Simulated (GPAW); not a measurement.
Planning a run of GPAW 26.7.0 on YOF (P4/nmm). The input:

```python
import json
import numpy as np
from gpaw.mpi import world
from gpaw.response.g0w0 import G0W0

gw = G0W0('full.gpw',
    filename='gw',
    kpts=[0, 1],
    bands=(22, 26),
    ecut=78,
    nbands=125,
    integrate_gamma='WS',
    ppa=True)
gw.calculate()
res = {mode: {k: v for k, v in r.items() if k != 'sigma_eskwn'}
       for mode, r in gw.all_results.items()}

if world.rank == 0:
    with open('result.json', 'w') as f:
        json.dump(res, f, default=lambda x: x.tolist())
```

```sh
mpirun -n 4 gpaw python run.py
```

The stored states that it reads are on a 2×2×2 mesh. Symmetry: P4/nmm, No. 129, tetragonal system. The conventional cell has a = 3.832 Å, b = 3.832 Å, c = 5.447 Å, α = 90.00°, β = 90.00°, γ = 90.00°. Nearest to Y lie 4 O at 2.24 Å and 4 F at 2.48 Å. Nearest to O lie 4 Y at 2.24 Å. Nearest to F lie 4 Y at 2.48 Å. Farther neighbours and most contacts between anions are not listed.

Q: Estimate wall time and host memory on 4 MPI ranks of Arm Neoverse V1, shared host.

It took 17 s; on shared hardware allow 8.4 s to 34 s. Peak host memory was 1.3 GiB.

The screening grows as filled bands × empty bands × pairs of k points, times the square of the screening basis for the matrix.

[Paths, hosts, dates, memory and timing lines, banners, echoed tables and standing remarks are left out of the program output.]

[Logs are printed without paths, hosts, clocks, repeated set-up lines and the standing remarks that a program may print on its own settings, such as how far it seeks lower states.]

[Runs of the session that timed out or met a known fault of the program may be left out.]

[Hosts, paths, dates, database ids (printed as entryN), source tags and the programs' standing remarks are cut or masked in the printed files.]
